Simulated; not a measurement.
# CaO (Fm-3m): Si_O, q = −2, part 2 of 2

One charge state (−2) of a substitutional impurity in CaO (Fm-3m), run in a cell of 54 host atoms with 1 O taken out and 1 Si put in.

Plane-wave PAW DFT, r2SCAN; relaxation and single points of a defect supercell at fixed charge in a uniform background.

So far: Set-up; Relaxation, r2SCAN.

### 3. Levels and charges at this geometry

Level of this step: plane-wave PAW DFT, r2SCAN; single point of a charged defect supercell on the structure relaxed with r2SCAN; PAW set soft_1.

The relaxed structure is kept and the sampling changed to a 2×2×2 shifted mesh. This run also reports how far each state near the gap is spread.

The sampling is now a 2×2×2 shifted mesh.

The input, qm2.point/input.yaml:

```yaml
crystal:
  checkpoint: "../qm2.relax.run"
  host: checkpoint
total_charge: -2
basis:
  ecutwfc: 500
  xc_grid: 2
hamiltonian:
  xc: r2scan
  pseudopotentials: { kind: paw, paw: { folder: soft_1 } }
kpoints:
  mp_grid: { grid: [2, 2, 2], shift: [0.5, 0.5, 0.5] }
scf:
  occupations: { method: fermi_dirac, width: 0.01 }
  max_iter: 80
output:
  forces: true
  eigenvalues: true
  charged_corrections:
    epsilon: 3.85
    static_epsilon: 16.67
    defect_position: [0.5, 0.5, 0.5]
  eigenstates: { localisation: true }
  populations: true
checkpoint:
  read: "../qm2.relax.run"
  write: "../qm2.point.run"
  compress: false
  write_wavefunctions: false
  write_every: 100000
```

The run is started by

```
$ dft run input.yaml --threads 4 --pin off --max-ram 15073MiB --backend cpu --events-out ev --progress --plain --runs-dir out
```

Numbers of over 12 decimals in the logs are rounded to 6 here.

The log of the run:

```text
[...]
crystal.checkpoint: the structure is that of <dir>, a `relax` run, at its step 7: its result, under r2scan at a charge of -2 e; 54 atoms read, 0 with a starting moment; crystal.structure_sha256 for this input is
[...]
Crystal: 54 atoms, lattice volume = 744.345 Å³
Basis set: ecut = 500 eV, 18883 PW (Γ), exchange–correlation on 150×150×150 points (8 copies of the dense FFT grid, shifted against one another)
Bands: 270, of which v1, the nominal top of the filled ones, is band 216 counted from 1 (215 counted from 0)
Symmetry: 1 space group operations
[...]
k-points: 4 of 8 (time reversal used)
[...]
SCF iter   7: F=-64680.989942 eV  HF=-64680.989942 eV  |F-HF|=1.36e-8  |Δ(HF+E_count)|=   4.62e-8  Δρ=2.09e-6  dr2=2.77e-8  dr2_τ=3.42e-9  ethr=2.31e-11  ⟨swp⟩=2.0  Hψ=3157  notcnv=0
SCF 1 converged in 7 iterations: F = -64680.989942 eV  dr2 = 2.77e-8
[...]
SCF converged after 7 iterations
Free energy (F): -64680.989942 eV
[...]
Internal energy: -64680.989942 eV  (E = F + TS)
E sigma→0 (E₀):  -64680.989942 eV
Fermi energy:    11.325983 eV
[...]
--- Forces (eV/Å), atoms counted from 1 ---
  atom   1  Ca     0.00053458     0.00063895     0.00107090
  atom   2  O     -0.00436036    -0.00507430    -0.00556552
  [... 7 atoms left out ...]
  atom  10  O      0.00329364     0.00880080     0.00881710
  [... 11 atoms left out ...]
  atom  22  O      0.00915179     0.00334626     0.00918111
  [... 3 atoms left out ...]
  atom  26  O      0.00926825     0.00926986     0.00388110
  [... 1 atom left out ...]
  atom  28  Si    -0.00000450     0.00007619    -0.00079350
  atom  29  Ca    -0.01951663    -0.01994725    -0.06573674
  [... 3 atoms left out ...]
  atom  33  Ca    -0.01961630    -0.06580833    -0.01971042
  [... 1 atom left out ...]
  atom  35  Ca     0.06522895     0.02059298     0.02116357
  [... 9 atoms left out ...]
  atom  45  Ca    -0.06585762    -0.01977758    -0.02041111
  [... 1 atom left out ...]
  atom  47  Ca     0.02099102     0.06496055     0.02083587
  [... 3 atoms left out ...]
  atom  51  Ca     0.02112239     0.02109276     0.06462355
  [... 3 atoms left out ...]
  max |Σ_I F_I| component: 7.43e-3 eV/Å
--- Charged-cell corrections in eV (Makov–Payne, q = -2.000 e, ε = 3.850 of the electrons, 16.670 with the ions) ---
[...]
E_corr1          = +2.383980  (monopole, q²α_M/2εL)
  F Makov-Payne    = n/a  (the rows are of the electrons' constant alone; dft place-levels tells what screens the charge)
[...]
--- Band table (eV) ---
[...]
[... further k-points left out ...]
--- Löwdin populations: 54 sites ---
  site symbol       q [e]
     0     Ca      8.3324
     1      O      7.3725
  [... 7 atoms left out ...]
     9      O      7.3707
  [... 11 atoms left out ...]
    21      O      7.3707
  [... 3 atoms left out ...]
    25      O      7.3707
  [... 1 atom left out ...]
    27     Si      6.4756
    28     Ca      8.3474
  [... 3 atoms left out ...]
    32     Ca      8.3474
  [... 1 atom left out ...]
    34     Ca      8.3474
  [... 9 atoms left out ...]
    44     Ca      8.3474
  [... 1 atom left out ...]
    46     Ca      8.3474
  [... 3 atoms left out ...]
    50     Ca      8.3474
  [... 3 atoms left out ...]
  spilling = 0.020014 (of n_electrons = 432.000000)
```

Elapsed: 99 s, on 4 threads of Arm Neoverse V2, shared host; peak memory 4.7 GiB; 6.2 min of CPU time.

Reading the cycles: dr2 is the Hartree energy of the density residual (eV), the measure of convergence; HF is the Harris–Foulkes estimate of the energy, which meets the free energy F at convergence.

Under r2SCAN at a 2×2×2 shifted mesh the largest force component on this structure is 0.07 eV/Å.

States next to the filling edge at the first k-point, on the run's own zero (eigenstates.tsv). The participation number counts the atoms that a state is spread over, of 54; bands count from 0.

| spin | band | energy (eV) | occupation | participation | largest share on | share |
| --- | --- | --- | --- | --- | --- | --- |
| both | 210 | 7.196 | 2.00 | 27.6 | O20 | 0.05 |
| both | 211 | 7.303 | 2.00 | 25.5 | O8 | 0.05 |
| both | 212 | 7.303 | 2.00 | 25.5 | O36 | 0.05 |
| both | 213 | 10.686 | 2.00 | 4.2 | Si28 | 0.47 |
| both | 214 | 10.765 | 2.00 | 4.0 | Si28 | 0.48 |
| both | 215 | 10.765 | 2.00 | 4.0 | Si28 | 0.48 |
| both | 216 | 12.081 | 0.00 | 45.3 | Ca29 | 0.03 |
| both | 217 | 12.081 | 0.00 | 45.3 | Ca31 | 0.03 |
| both | 218 | 12.232 | 0.00 | 45.2 | Si28 | 0.03 |
| both | 219 | 12.554 | 0.00 | 44.1 | Ca35 | 0.04 |
| both | 220 | 12.555 | 0.00 | 44.1 | Ca29 | 0.04 |

Under r2SCAN at the first k-point of a 2×2×2 shifted mesh, the highest filled state is spread over 4 of 54 atoms, and the lowest empty one, 1.32 eV above it, is spread over 45 of 54 atoms.

Valence electrons by atom (Löwdin), nearest atoms first, with the excess over far atoms of the same element, which can also hold differences between inequivalent host sites (the log counts sites from 0):

| atom | distance from the centre (Å) | electrons | excess |
| --- | --- | --- | --- |
| Si28 | 0.00 | 6.476 | - |
| Ca45 | 2.56 | 8.347 | 0.011 |
| Ca33 | 2.56 | 8.347 | 0.011 |
| Ca51 | 2.56 | 8.347 | 0.011 |
| Ca29 | 2.56 | 8.347 | 0.011 |
| Ca47 | 2.56 | 8.347 | 0.011 |
| Ca35 | 2.56 | 8.347 | 0.011 |
| O26 | 3.51 | 7.371 | -0.006 |

From the caveats of place-levels on the r2SCAN run of this state at a 2×2×2 shifted mesh, each cut to its opening words:

- charge −2: it parts from the run that its charge is read beside by 2 carriers, of which the mean alone is read, by its potential at epsilon 3.85, taken for that of held [...]
- charge −2: its alignment with the host at atomic sites is doubtful: the cell is too small to show whether the defect's potential has decayed: take a larger one

### 4. Outcome

| Item | Value |
| --- | --- |
| charge | −2 |
| total moment | none, the run has no spin polarisation |
| energy gained in the first finished relaxation of this state as set up | 2.92 eV, from the randomly displaced start |
| largest displacement from the ideal sites | 0.16 Å |
| neighbours of Si28 | Ca 2.56, Ca 2.56, Ca 2.56, Ca 2.56, Ca 2.56, Ca 2.56 Å |
| correction by place-levels, image charge and alignment (r2SCAN) | 0.19 eV |
| move of Si28 off its site | 0.00 Å |
| highest filled state at the first k-point | spread over 4 of 54 atoms |
| lowest empty state at the first k-point | 1.32 eV above it, spread over 45 of 54 atoms |

What this shows: At charge −2 the cell relaxes by 2.92 eV from its start (a figure that depends in part on that start) in its first finished relaxation; after the last one (r2SCAN) atoms stand up to 0.16 Å from the ideal sites; at the first k-point the highest filled state is spread over 4 of 54 atoms and the lowest empty one lies 1.32 eV above it. place-levels (r2SCAN) holds charge −2 at 0 μB, and puts (−1/−2) at 3.65 eV above the valence top, with a gap of 4.20 eV. The energy fell by 2.920 eV from the randomly displaced start; against the sites as typed, Ca51 ends farthest off, by 0.16 Å. Against a neutral run at the same places, place-levels reads the difference in charge as narrow (1.22 Å where it is widest against the cell, wide from 1.44 Å); the carrier so read can be that of either run. Keep in mind: r2SCAN makes the gap too small and tends to spread out bound carriers.

[Logs are printed without paths, hosts, clocks, repeated set-up lines and the standing remarks that a program may print on its own settings, such as how far it seeks lower states.]

[Hosts, paths, dates, database ids (printed as entryN), source tags and the programs' standing remarks are cut or masked in the printed files.]

[A defect's name tells the site on which it was built; relaxed atoms can leave that site.]

[For some hosts the program warned that the k-mesh of the response run may be too coarse for force constants and the static dielectric constant; such warnings are not shown here.]
